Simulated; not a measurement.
# LaGe2Pt2: decay constant κ against energy, fitted and tested on a withheld row

System: LaGe2Pt2, 4 Pt, 4 Ge and 2 La in the cell, space group P2_1. Built on the (0 0 1) plane. Cell as run: a = 4.427, b = 4.438, c = 10.116 Å, angles 90.0, 90.0, 90.0°, 10 atoms. From the study “LaGe2Pt2 (P2_1): ballistic conductance”.

Method: plane-wave DFT, PBE, PAW files; ballistic transport by layer matching (Landauer), zero bias. Settings shared by all rows: cutoff 420 eV, 9×9×4 k-mesh, Fermi-Dirac occupations, smearing width 0.1 eV, plane (0, 0, 1) Miller indices of the conventional cell, current along its normal, least span asked of the mesh across the current 70 Å. The cell is a database's computed structure, not relaxed again here; the phase may never have been made. Spin-orbit coupling is left out, which matters for Pt.

Slowest decaying state at some of the energies solved, at one transverse wavevector; energies from the Fermi level. k parallel (0, 0); listed up to 1.500000 Å⁻¹.

Results; the value marked ? is withheld:

| energy (eV) | decay constant κ (Å⁻¹) |
| --- | --- |
| -0.27 | 0.03856 |
| -0.198 | 0.04402 |
| -0.162 | 0.04578 |
| -0.09 | 0.04773 |
| -0.054 | 0.04799 |
| 0.018 | 0.04713 |
| 0.054 | 0.04599 |
| 0.126 | 0.04211 |
| 0.162 | 0.03921 |
| 0.234 | ? |

Choose a law, fit it, and give the withheld decay constant κ (energy = 0.234 eV).

**Law.** In the two-band (Franz) model the evanescent state joins a valence and a conduction edge, with κ² ∝ (E − E_v)(E_c − E), a parabola in energy. In symbols, κ² = c0 + c1 E + c2 E², with decay constant κ in Å⁻¹.

**Fit.** Least squares on 9 rows gives c0 = 0.0022599, c1 = -0.0017258 and c2 = -0.0169119.

| energy (eV) | κ² | computed | fit | computed − fit |
| --- | --- | --- | --- | --- |
| -0.27 | 0.00149 | 0.03856 | 0.038639 | -0.000079 |
| -0.198 | 0.00194 | 0.04402 | 0.044029 | -0.000009 |
| -0.162 | 0.00210 | 0.04578 | 0.045778 | 0.000002 |
| -0.09 | 0.00228 | 0.04773 | 0.047731 | -0.000001 |
| -0.054 | 0.00230 | 0.04799 | 0.047998 | -0.000008 |
| 0.018 | 0.00222 | 0.04713 | 0.047152 | -0.000022 |
| 0.054 | 0.00212 | 0.04599 | 0.046015 | -0.000025 |
| 0.126 | 0.00177 | 0.04211 | 0.042118 | -0.000008 |
| 0.162 | 0.00154 | 0.03921 | 0.039198 | 0.000012 |

The parabola vanishes at -0.42 and 0.318 eV, the two band edges that this loop joins in the model, and peaks at -0.051 eV with κ = 0.048 Å⁻¹.

**Prediction.** At energy = 0.234 eV, the fit gives κ² = 0.00093, so the law predicts 0.030496 Å⁻¹. The computed value is 0.03057 Å⁻¹, 0.000074 above the prediction (0.2 % of it). The row lies beyond the fitted rows, so this is an extrapolation.

The run (SCF and transmission, PBE, LaGe2Pt2, 10 atoms, k-mesh 9×9×4, cutoff 420 eV) took 48 min on 2 threads of Arm Neoverse V2, shared host.

[Hosts, paths, dates, database ids (printed as entryN), source tags and the programs' standing remarks are cut or masked in the printed files.]
